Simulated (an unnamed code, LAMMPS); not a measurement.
# Which site? a vacancy of O in glassy 32SiO2-46B2O3-11MgO-11CaO (mol %) (137 atoms)

At which site of glassy 32SiO2-46B2O3-11MgO-11CaO (mol %) (137 atoms) does a vacancy of O cost least, and what about the site decides it?

Program: the unnamed code. Level of theory: Kohn-Sham DFT, PBE, PAW (set soft_2), plane waves. Results are calculated unless marked as measured.

## 1. The structure

The cell holds 137 atoms: 12 Si, 34 B, 4 Mg, 4 Ca and 83 O. Its edges and angles: a = 11.464 Å, b = 11.464 Å, c = 11.464 Å, α = 90.0°, β = 90.0°, γ = 90.0°. 137 atoms (12 Si, 34 B, 4 Mg, 4 Ca, 83 O) placed at random at 2.18 g/cm³, melted at 3000 K for 20 ps at fixed volume with the Buckingham and Coulomb pair potential of Guillot and Sator (Geochim. Cosmochim. Acta 71, 1249 (2007)) with the boron terms of Wang et al. (J. Non-Cryst. Solids 498, 294 (2018)). Quenched from 3000 K to 300 K at 1000 K/ps and fixed volume, held 10 ps at zero pressure.

Limits known from the start: The quench rate of 1000 K/ps is orders of magnitude faster than experiment, which tends to freeze in extra defects. The network of bonds at the start is that of the classical potential that made the cell, and needn't be the one that DFT or experiment would give. Only the Γ point is sampled, in a cell whose shortest periodic width is 11 Å.

## 2. Single point at the start

A single point comes first, to see the forces before anything moves.

input.yaml reads:

```yaml
crystal:
  lattice:
    - [11.46434, 0.0, 0.0]
    - [0.0, 11.46434, 0.0]
    - [0.0, 0.0, 11.46434]
  atoms:
    - { symbol: Si, position: [0.18576, 0.66048, 0.78355] }
    - { symbol: Si, position: [0.47034, 0.94145, 0.67305] }
    - { symbol: Si, position: [0.52308, 0.38375, 0.78063] }
    - { symbol: Si, position: [0.28203, 0.40102, 0.38239] }
    - { symbol: Si, position: [0.6799, 0.89104, 0.38248] }
    - { symbol: Si, position: [0.38245, 0.71842, 0.05716] }
    - { symbol: Si, position: [0.98203, 0.29474, 0.60714] }
    - { symbol: Si, position: [0.77204, 0.29625, 0.7702] }
    - { symbol: Si, position: [0.64735, 0.63149, 0.25942] }
    - { symbol: Si, position: [0.26693, 0.07052, 0.96216] }
    - { symbol: Si, position: [0.32598, 0.97622, 0.46168] }
    - { symbol: Si, position: [0.34136, 0.70606, 0.44141] }
    - { symbol: B, position: [0.69353, 0.89311, 0.61019] }
    - { symbol: B, position: [0.89617, 0.22358, 0.98] }
    - { symbol: B, position: [0.83677, 0.48165, 0.28054] }
    - { symbol: B, position: [0.39624, 0.56175, 0.24303] }
    - { symbol: B, position: [0.50579, 0.4137, 0.02003] }
    - { symbol: B, position: [0.69596, 0.55226, 0.04344] }
    - { symbol: B, position: [0.79309, 0.27596, 0.16663] }
    - { symbol: B, position: [0.47875, 0.13006, 0.83508] }
    - { symbol: B, position: [0.435, 0.65625, 0.82657] }
    - { symbol: B, position: [0.18082, 0.86244, 0.0638] }
    - { symbol: B, position: [0.868, 0.81298, 0.75697] }
    - { symbol: B, position: [0.17288, 0.35758, 0.7578] }
    - { symbol: B, position: [0.87778, 0.01194, 0.26256] }
    - { symbol: B, position: [0.03701, 0.84661, 0.24272] }
    - { symbol: B, position: [0.96815, 0.8074, 0.97248] }
    - { symbol: B, position: [0.07903, 0.91886, 0.47104] }
    - { symbol: B, position: [0.02647, 0.1741, 0.312] }
    - { symbol: B, position: [0.53859, 0.66987, 0.61238] }
    - { symbol: B, position: [0.03386, 0.40861, 0.39201] }
    - { symbol: B, position: [0.25209, 0.89369, 0.78553] }
    [... 99 atom lines left out ...]
    - { symbol: O, position: [0.11367, 0.58442, 0.10897] }
    - { symbol: O, position: [0.3646, 0.87829, 0.75017] }
    - { symbol: O, position: [0.26488, 0.78835, 0.00975] }
    - { symbol: O, position: [0.46606, 0.69138, 0.93843] }
    - { symbol: O, position: [0.91234, 0.83532, 0.86825] }
    - { symbol: O, position: [0.11558, 0.62792, 0.90113] }
kpoints:
  mp_grid: { grid: [1, 1, 1] }
hamiltonian:
  xc: pbe
scf:
  occupations: { method: gaussian, width: 0.025 }
output:
  forces: true
```

Command:

```sh
$ dft run input.yaml --threads 4 --pin off --max-ram 15872MiB --backend cpu --events-out ev --progress --plain --runs-dir out
```

Numbers of over 12 decimals in the logs are rounded to 6 here.

Log:

```text
Engine: dft, aarch64-unknown-linux-gnu
Pseudopotentials: kind: paw
Pseudopotential: Si, paw, valence charge 4, recommended cutoff 420 eV (normal), Si.paw
Pseudopotential: B, paw, valence charge 3, recommended cutoff 420 eV (normal), B.paw
Pseudopotential: Mg, paw, valence charge 10, recommended cutoff 420 eV (normal), Mg.paw
Pseudopotential: Ca, paw, valence charge 10, recommended cutoff 420 eV (normal), Ca.paw
Pseudopotential: O, paw, valence charge 6, recommended cutoff 420 eV (normal), O.paw
[... 5 lines on functional and potentials left out ...]
Crystal: 137 atoms, lattice volume = 1506.771 Å³
Basis set: ecut = 420 eV, 29423 PW (Γ), exchange–correlation on 160×160×160 points (8 copies of the dense FFT grid, shifted against one another)
Bands: 501, of which v1, the nominal top of the filled ones, is band 364 counted from 1 (363 counted from 0)
Symmetry: 1 space group operations
Space group: P1 (ITA 1), of the structure as read, at distance tolerance 1.1e-4 Å
k-points: 1
[... 11 lines on functional and potentials left out ...]
Initial density: superposition of atomic densities (neutral atoms: chi_scale 0, normalization atom), corrected by the library's trained network
Initial wavefunctions: pseudopotential atomic-orbital guess
Functional: x = pbe(κ = 0.804, μ = 0.219515), c = pbe(β = 0.066725)
SCF iter   1: F=—  HF=-75112.303694 eV  |F-HF|=—  |Δ(HF+E_count)|=         —  Δρ=3.50e-3  dr2=2.19e-1  ethr=1.77e-3  ⟨swp⟩=8.0  Hψ=2653  notcnv=0  defer=45
preconditioner: auto → Resta (q_TF=auto, 2.417 Å⁻¹)  ε∞=3.3  [insulator: Δε(μ)=3.379 eV  Ē_g=16.432 eV  σ=0.025 eV  W_gap=1.00  n_scr=364 (ndim 8)  ℏωp=25.1 eV  f_vac=0.117  D(μ)=0.00/eV (n_scr^D=0)  ε∞_Penn≈3.3]
SCF iter   2: F=—  HF=-75112.288097 eV  |F-HF|=—  |Δ(HF+E_count)|=   1.56e-2  Δρ=1.80e-3  dr2=5.03e-2  ethr=3.01e-5  ⟨swp⟩=2.0  Hψ=831  notcnv=0  defer=133
SCF iter   3: F=—  HF=-75112.288874 eV  |F-HF|=—  |Δ(HF+E_count)|=   7.78e-4  Δρ=7.86e-4  dr2=1.29e-2  ethr=6.92e-6  ⟨swp⟩=2.0  Hψ=622  notcnv=0  defer=54
automatic band count: iteration 3 solves 422 bands in place of 501: the levels show a gap, and the empty bands left out lie too high to hold charge; the band table lists the bands solved (type scf.n_extra_bands for more)
SCF iter   4: F=—  HF=-75112.287737 eV  |F-HF|=—  |Δ(HF+E_count)|=   1.14e-3  Δρ=2.56e-4  dr2=1.18e-3  ethr=1.77e-6  ⟨swp⟩=3.0  Hψ=639  notcnv=0  defer=54
SCF iter   5: F=—  HF=-75112.287769 eV  |F-HF|=—  |Δ(HF+E_count)|=   3.19e-5  Δρ=1.51e-4  dr2=3.11e-4  ethr=1.62e-7  ⟨swp⟩=3.0  Hψ=704  notcnv=0  defer=54
SCF iter   6: F=—  HF=-75112.287839 eV  |F-HF|=—  |Δ(HF+E_count)|=   7.00e-5  Δρ=4.75e-5  dr2=3.28e-5  ethr=4.27e-8  ⟨swp⟩=3.0  Hψ=661  notcnv=0  defer=54
SCF iter   7: F=—  HF=-75112.287812 eV  |F-HF|=—  |Δ(HF+E_count)|=   2.73e-5  Δρ=1.74e-5  dr2=4.35e-6  ethr=4.51e-9  ⟨swp⟩=3.0  Hψ=785  notcnv=0  defer=54
SCF iter   8: F=—  HF=-75112.287815 eV  |F-HF|=—  |Δ(HF+E_count)|=   3.54e-6  Δρ=9.20e-6  dr2=1.12e-6  ethr=5.97e-10  ⟨swp⟩=2.0  Hψ=684  notcnv=0  defer=54
SCF iter   9: F=—  HF=-75112.287815 eV  |F-HF|=—  |Δ(HF+E_count)|=   1.16e-7  Δρ=2.65e-6  dr2=1.02e-7  ethr=1.53e-10  ⟨swp⟩=2.0  Hψ=665  notcnv=0  defer=54
SCF iter  10: F=-75112.287816 eV  HF=-75112.287816 eV  |F-HF|=8.29e-9  |Δ(HF+E_count)|=   9.00e-8  Δρ=1.58e-6  dr2=3.12e-8  ethr=1.37e-11  ⟨swp⟩=4.0  Hψ=1486  notcnv=0
SCF 1 converged in 10 iterations: F = -75112.287816 eV  dr2 = 3.12e-8
  greatest PAW one-centre occupation: 1.000 electrons in one spin orbital (limit 2), on the Mg atom at site 48 (counted from 0), in its partial waves of l = 0
SCF converged after 10 iterations
Free energy (F): -75112.287816 eV
Harris-Foulkes:  -75112.287816 eV  (|F-HF|=8.29e-9)
Internal energy: -75112.287816 eV  (E = F + TS)
E sigma→0 (E₀):  -75112.287816 eV
Fermi energy:    6.214996 eV
--- Per-component energies (eV) ---
  E_band       = -4686.213445
  E_kinetic    = 18288.866998
  E_local      = -52787.914758  (includes V_loc(G=0)·N_el)
  E_nonlocal   = 5302.018580
  E_hartree    = 19267.560900
  E_xc         = -8524.211651
  E_vxc        = -10481.639836  (∫ρ·V_xc dr)
  E_paw        = -26623.146272  (= ΣΔE_a)
  E_vpaw       = -3542.888600  (= ΣTr[D̂ρ^β])
  E_aug_tail   = 0.212313  (compensation charges beyond the density's cutoff)
  E_ewald      = -30035.673927
  E_smearing   = -0.000000  (= −TS)
  E_closure    = -0.000000  (closes the sum)
  Σ components = -75112.287816   (vs F -75112.287816, Δ=0.00e0)
--- Forces (eV/Å), atoms counted from 1 ---
  atom   1  Si     0.18202882    -0.08658618     0.94520148
  atom   2  Si    -1.10582875     1.52952697     2.42267902
  atom   3  Si    -0.69545829    -1.72445854     1.33004777
  atom   4  Si    -2.49958071    -3.35119567     2.99807657
  atom   5  Si    -1.44952284     1.93646773    -0.55799628
  atom   6  Si    -0.39639068     0.71513049    -0.63008438
  atom   7  Si     2.51853193    -0.48645590     1.03331778
  atom   8  Si     0.14221954     0.58311415    -0.47060875
  atom   9  Si    -1.76879408    -1.22492842     2.33409598
  atom  10  Si     2.32142682    -0.46339710     0.06859864
  atom  11  Si    -3.71859008    -0.08063845     1.24097123
  atom  12  Si     1.71657803    -0.09505562     2.09015314
  atom  13  B      0.38030221     1.85639795     0.43777302
  atom  14  B     -0.26536977    -2.98095912    -1.22679537
[...]
atom 136  O     -0.76641213     1.91232005     0.48427147
  atom 137  O     -0.19105353    -0.24713371     0.02399974
  max |Σ_I F_I| component: 1.16e-4 eV/Å
```

Wall time 19 s (4 threads of Arm Neoverse V2, shared host); peak memory 2.3 GiB; 72 s of CPU time.

The r.m.s. force at the start is 1.1 eV/Å.

## 3. Relaxation

The atoms are relaxed in the fixed cell, aiming at the force tolerance of the input.

input.yaml reads:

```yaml
crystal:
  lattice:
    - [11.46434, 0.0, 0.0]
    - [0.0, 11.46434, 0.0]
    - [0.0, 0.0, 11.46434]
  atoms:
    [... the 137 atom lines of step 2 ...]
kpoints:
  mp_grid: { grid: [1, 1, 1] }
hamiltonian:
  xc: pbe
scf:
  occupations: { method: gaussian, width: 0.025 }
output:
  forces: true
relax:
  f_tol: 0.05
  max_steps: 120
```

Log:

```text
[...]
Crystal: 137 atoms, lattice volume = 1506.771 Å³
Basis set: ecut = 420 eV, 29423 PW (Γ), exchange–correlation on 160×160×160 points (8 copies of the dense FFT grid, shifted against one another)
Bands: 501, of which v1, the nominal top of the filled ones, is band 364 counted from 1 (363 counted from 0)
Symmetry: 1 space group operations
[...]
k-points: 1
[...]
SCF iter   1: F=—  HF=-75112.303694 eV  |F-HF|=—  |Δ(HF+E_count)|=         —  Δρ=3.50e-3  dr2=2.19e-1  ethr=1.77e-3  ⟨swp⟩=8.0  Hψ=2653  notcnv=0  defer=45
[...]
SCF iter   5: F=—  HF=-75112.287788 eV  |F-HF|=—  |Δ(HF+E_count)|=   4.10e-5  Δρ=1.50e-4  dr2=3.07e-4  ethr=1.62e-7  ⟨swp⟩=2.0  Hψ=692  notcnv=0  defer=133
SCF iter   6: F=-75112.287803 eV  HF=-75112.287801 eV  |F-HF|=2.40e-6  |Δ(HF+E_count)|=   1.27e-5  Δρ=4.80e-5  dr2=3.33e-5  ethr=8.59e-9  ⟨swp⟩=3.0  Hψ=1584  notcnv=0
SCF 1 converged in 6 iterations: F = -75112.287803 eV  dr2 = 3.33e-5
[...]
relax step   1: F+E_penalty+E_count = -75112.28780331 eV  Δ(F+E_penalty+E_count) = +0.000e0 eV  max|allowed force component| = 3.951e0 eV/Å  Δτ_max = 0.0000 Å  (6 SCF iters, dr2 threshold 6.25e-5 eV, accepted)
[...]
relax step   2: F+E_penalty+E_count = -75118.88604921 eV  Δ(F+E_penalty+E_count) = -6.598e0 eV  max|allowed force component| = 2.555e0 eV/Å  Δτ_max = 0.1948 Å  (7 SCF iters, dr2 threshold 1.00e-4 eV, accepted)
[...]
relax step   3: F+E_penalty+E_count = -75121.75140386 eV  Δ(F+E_penalty+E_count) = -2.865e0 eV  max|allowed force component| = 1.562e0 eV/Å  Δτ_max = 0.1933 Å  (7 SCF iters, dr2 threshold 1.00e-4 eV, accepted)
relax step   4: F+E_penalty+E_count = -75122.66101701 eV  Δ(F+E_penalty+E_count) = -9.096e-1 eV  max|allowed force component| = 7.708e-1 eV/Å  Δτ_max = 0.2000 Å  (7 SCF iters, dr2 threshold 1.00e-4 eV, accepted)
relax step   5: F+E_penalty+E_count = -75123.06132694 eV  Δ(F+E_penalty+E_count) = -4.003e-1 eV  max|allowed force component| = 3.849e-1 eV/Å  Δτ_max = 0.0976 Å  (6 SCF iters, dr2 threshold 1.00e-4 eV, accepted)
relax step   6: F+E_penalty+E_count = -75123.37581678 eV  Δ(F+E_penalty+E_count) = -3.145e-1 eV  max|allowed force component| = 3.232e-1 eV/Å  Δτ_max = 0.2000 Å  (7 SCF iters, dr2 threshold 3.61e-5 eV, accepted)
relax step   7: F+E_penalty+E_count = -75123.54857625 eV  Δ(F+E_penalty+E_count) = -1.728e-1 eV  max|allowed force component| = 3.996e-1 eV/Å  Δτ_max = 0.1951 Å  (7 SCF iters, dr2 threshold 2.60e-5 eV, accepted)
relax step   8: F+E_penalty+E_count = -75123.76020935 eV  Δ(F+E_penalty+E_count) = -2.116e-1 eV  max|allowed force component| = 6.108e-1 eV/Å  Δτ_max = 0.2000 Å  (7 SCF iters, dr2 threshold 1.00e-4 eV, accepted)
relax step   9: F+E_penalty+E_count = -75123.89065972 eV  Δ(F+E_penalty+E_count) = -1.305e-1 eV  max|allowed force component| = 5.133e-1 eV/Å  Δτ_max = 0.0985 Å  (6 SCF iters, dr2 threshold 1.00e-4 eV, accepted)
relax step  10: F+E_penalty+E_count = -75124.12129009 eV  Δ(F+E_penalty+E_count) = -2.306e-1 eV  max|allowed force component| = 2.924e-1 eV/Å  Δτ_max = 0.2000 Å  (6 SCF iters, dr2 threshold 1.00e-4 eV, accepted)
relax step  11: F+E_penalty+E_count = -75124.13995000 eV  Δ(F+E_penalty+E_count) = -1.866e-2 eV  max|allowed force component| = 4.927e-1 eV/Å  Δτ_max = 0.1711 Å  (7 SCF iters, dr2 threshold 2.77e-5 eV, accepted)
relax step  12: F+E_penalty+E_count = -75124.12668554 eV  Δ(F+E_penalty+E_count) = +1.326e-2 eV  max|allowed force component| = 5.326e-1 eV/Å  Δτ_max = 0.2000 Å  (6 SCF iters, dr2 threshold 7.87e-5 eV, rejected (line search))
relax step  13: F+E_penalty+E_count = -75124.21894180 eV  Δ(F+E_penalty+E_count) = -7.899e-2 eV  max|allowed force component| = 2.140e-1 eV/Å  Δτ_max = 0.0875 Å  (9 SCF iters, accepted)
relax step  14: F+E_penalty+E_count = -75124.23438004 eV  Δ(F+E_penalty+E_count) = -1.544e-2 eV  max|allowed force component| = 1.375e-1 eV/Å  Δτ_max = 0.1000 Å  (7 SCF iters, dr2 threshold 8.63e-6 eV, accepted)
relax step  15: F+E_penalty+E_count = -75124.23843003 eV  Δ(F+E_penalty+E_count) = -4.050e-3 eV  max|allowed force component| = 1.938e-1 eV/Å  Δτ_max = 0.0380 Å  (6 SCF iters, dr2 threshold 3.57e-6 eV, accepted)
relax step  16: F+E_penalty+E_count = -75124.20347249 eV  Δ(F+E_penalty+E_count) = +3.496e-2 eV  max|allowed force component| = 4.202e-1 eV/Å  Δτ_max = 0.2000 Å  (7 SCF iters, dr2 threshold 1.55e-5 eV, rejected (line search))
relax step  17: F+E_penalty+E_count = -75124.25424658 eV  Δ(F+E_penalty+E_count) = -1.582e-2 eV  max|allowed force component| = 6.252e-2 eV/Å  Δτ_max = 0.0738 Å  (9 SCF iters, accepted)
relax step  18: F+E_penalty+E_count = -75124.25986566 eV  Δ(F+E_penalty+E_count) = -5.619e-3 eV  max|allowed force component| = 1.833e-1 eV/Å  Δτ_max = 0.1000 Å  (9 SCF iters, accepted)
relax step  19: F+E_penalty+E_count = -75124.26690582 eV  Δ(F+E_penalty+E_count) = -7.040e-3 eV  max|allowed force component| = 7.480e-2 eV/Å  Δτ_max = 0.0195 Å  (5 SCF iters, dr2 threshold 3.50e-6 eV, accepted)
relax step  20: F+E_penalty+E_count = -75124.25068653 eV  Δ(F+E_penalty+E_count) = +1.622e-2 eV  max|allowed force component| = 1.867e-1 eV/Å  Δτ_max = 0.0741 Å  (9 SCF iters, rejected (line search))
relax step  21: F+E_penalty+E_count = -75124.27284087 eV  Δ(F+E_penalty+E_count) = -5.935e-3 eV  max|allowed force component| = 3.800e-2 eV/Å  Δτ_max = 0.0354 Å  (8 SCF iters, accepted)
[...]
relax step  22: F+E_penalty+E_count = -75124.27372584 eV  Δ(F+E_penalty+E_count) = -8.850e-4 eV  max|allowed force component| = 4.764e-2 eV/Å  Δτ_max = 0.0557 Å  (8 SCF iters, accepted)
SCF converged after 8 iterations
Free energy (F): -75124.273726 eV
[...]
Internal energy: -75124.273726 eV  (E = F + TS)
E sigma→0 (E₀):  -75124.273726 eV
Fermi energy:    6.354893 eV
[...]
Σ components = -75124.273726   (vs F -75124.273726, Δ=0.00e0)
--- Forces (eV/Å), atoms counted from 1 ---
  atom   1  Si    -0.00607132    -0.00333523    -0.01477421
  atom   2  Si    -0.00780932     0.01996050    -0.00189004
  atom   3  Si     0.00510345     0.00831355     0.01034234
  atom   4  Si    -0.00497066     0.00328845    -0.00678360
[...]
atom 137  O      0.00224839    -0.00175127     0.01435202
  max |Σ_I F_I| component: 9.50e-5 eV/Å
--- Relaxed structure (22 steps of the walk, 19 accepted, 0 SCFs on fresh bases) ---
  F+E_penalty+E_count = -75124.27372584 eV   max|allowed force component| = 4.764e-2 eV/Å
  atoms:
    - { symbol: Si, position: [0.169847, 0.677941, 0.782884] }
    - { symbol: Si, position: [0.464846, 0.961316, 0.672068] }
    - { symbol: Si, position: [0.509431, 0.368439, 0.807506] }
    - { symbol: Si, position: [0.275089, 0.394017, 0.389489] }
[...]
- { symbol: O, position: [0.083135, 0.644255, 0.887755] }
```

The job ended after 5.6 min (4 threads; peak memory 2.3 GiB; 21 min of CPU time).

The relaxation converged after 22 steps, 12.0 eV below its start, with a largest force component of 0.048 eV/Å.

## 4. Single point at the relaxed geometry

The electronic structure is read at the final geometry, in a run of its own.

input.yaml reads:

```yaml
crystal:
  lattice:
    - [11.46434, 0.0, 0.0]
    - [0.0, 11.46434, 0.0]
    - [0.0, 0.0, 11.46434]
  atoms:
    - { symbol: Si, position: [0.16985, 0.67794, 0.78288] }
    - { symbol: Si, position: [0.46485, 0.96132, 0.67207] }
    - { symbol: Si, position: [0.50943, 0.36844, 0.80751] }
    - { symbol: Si, position: [0.27509, 0.39402, 0.38949] }
    - { symbol: Si, position: [0.68922, 0.89143, 0.3835] }
    - { symbol: Si, position: [0.36938, 0.72794, 0.05991] }
    [... 125 atom lines left out ...]
    - { symbol: O, position: [0.09951, 0.56778, 0.0848] }
    - { symbol: O, position: [0.35913, 0.88608, 0.73466] }
    - { symbol: O, position: [0.24797, 0.78033, 0.00816] }
    - { symbol: O, position: [0.44986, 0.7081, 0.93816] }
    - { symbol: O, position: [0.87383, 0.84155, 0.88872] }
    - { symbol: O, position: [0.08313, 0.64426, 0.88776] }
kpoints:
  mp_grid: { grid: [1, 1, 1] }
hamiltonian:
  xc: pbe
scf:
  occupations: { method: gaussian, width: 0.025 }
output:
  forces: true
  stress: true
  populations: intrinsic
  dos:
    method: { smearing: { sigma: 0.08 } }
    de: 0.1
    projected: { site_lists: { B: [B], Ca: [Ca], Mg: [Mg], O: [O], Si: [Si] } }
  eigenvalues: true
  write_density: true
  write_potential: true
  volumetric_format: npy
  elf: true
```

Log:

```text
[...]
Crystal: 137 atoms, lattice volume = 1506.771 Å³
Basis set: ecut = 420 eV, 29423 PW (Γ), exchange–correlation on 160×160×160 points (8 copies of the dense FFT grid, shifted against one another)
Bands: 501, of which v1, the nominal top of the filled ones, is band 364 counted from 1 (363 counted from 0)
Symmetry: 1 space group operations
[...]
k-points: 1
[...]
SCF iter   1: F=—  HF=-75124.259966 eV  |F-HF|=—  |Δ(HF+E_count)|=         —  Δρ=3.01e-3  dr2=1.28e-1  ethr=1.77e-3  ⟨swp⟩=7.0  Hψ=2440  notcnv=0  defer=84
[...]
SCF iter   9: F=-75124.273732 eV  HF=-75124.273732 eV  |F-HF|=3.47e-8  |Δ(HF+E_count)|=   7.69e-8  Δρ=2.09e-6  dr2=6.16e-8  ethr=1.37e-11  ⟨swp⟩=18.0  Hψ=4944  notcnv=0
SCF 1 converged in 9 iterations: F = -75124.273732 eV  dr2 = 6.16e-8
[...]
SCF converged after 9 iterations
Free energy (F): -75124.273732 eV
[...]
Internal energy: -75124.273732 eV  (E = F + TS)
E sigma→0 (E₀):  -75124.273732 eV
Fermi energy:    6.354820 eV
[...]
--- Forces (eV/Å), atoms counted from 1 ---
  atom   1  Si    -0.00830979    -0.00284482    -0.01092807
  atom   2  Si    -0.01065129     0.01816490    -0.00153481
  atom   3  Si     0.00562623     0.00752880     0.00920032
  atom   4  Si    -0.00634920     0.00051528    -0.00848583
  atom   5  Si    -0.01190251     0.00058563     0.00422419
  atom   6  Si     0.00720364    -0.01399058     0.00079797
  atom   7  Si    -0.00306710     0.00360480    -0.00816709
  atom   8  Si    -0.00823582    -0.00029067    -0.00920078
  atom   9  Si     0.01099149     0.00823997     0.01129995
  atom  10  Si    -0.00254217    -0.00056618    -0.00141968
  atom  11  Si    -0.01205903     0.01079393     0.03181161
  atom  12  Si     0.01605619    -0.01713936     0.01150006
  atom  13  B     -0.00069553     0.01175638     0.00522277
  atom  14  B      0.01187231     0.00897662    -0.00348491
[...]
atom 136  O     -0.00193185    -0.00079608     0.00763550
  atom 137  O      0.00445082    -0.00040264     0.01085065
  max |Σ_I F_I| component: 9.68e-5 eV/Å
--- Stress (GPa, compression-positive) ---
        1.629795       0.131431      -0.714013
        0.131434       1.218249       0.855491
       -0.714010       0.855498      -0.022063
  P = ⅓ Tr σ = 0.9420 GPa (9.420 kbar)
--- Band table (eV) ---
[...]
--- intrinsic populations: 137 sites ---
  site symbol       q [e]
     0     Si      2.2286
     1     Si      2.2520
     2     Si      2.2254
[...]
136      O      6.6613
  spilling = -0.000000 (of n_electrons = 728.000000)
```

Run time: 34 s. Hardware: 4 threads; peak memory 2.3 GiB; 2.2 min of CPU time.

Numbers from this run:

- free energy: -75124.2737 eV
- free energy per atom: -548.3524 eV/atom
- SCF cycles: 9
- pressure: 0.942 GPa
- r.m.s. force component: 0.01054 eV/Å
- longest force: 0.04986 eV/Å
- Fermi energy: 6.355 eV
- gap (highest filled to lowest empty level): 4.185 eV

[end of part 1 of 3]

[Logs are printed without paths, hosts, clocks, repeated set-up lines and the standing remarks that a program may print on its own settings, such as how far it seeks lower states.]

[Hosts, paths, dates, database ids (printed as entryN), source tags and the programs' standing remarks are cut or masked in the printed files.]
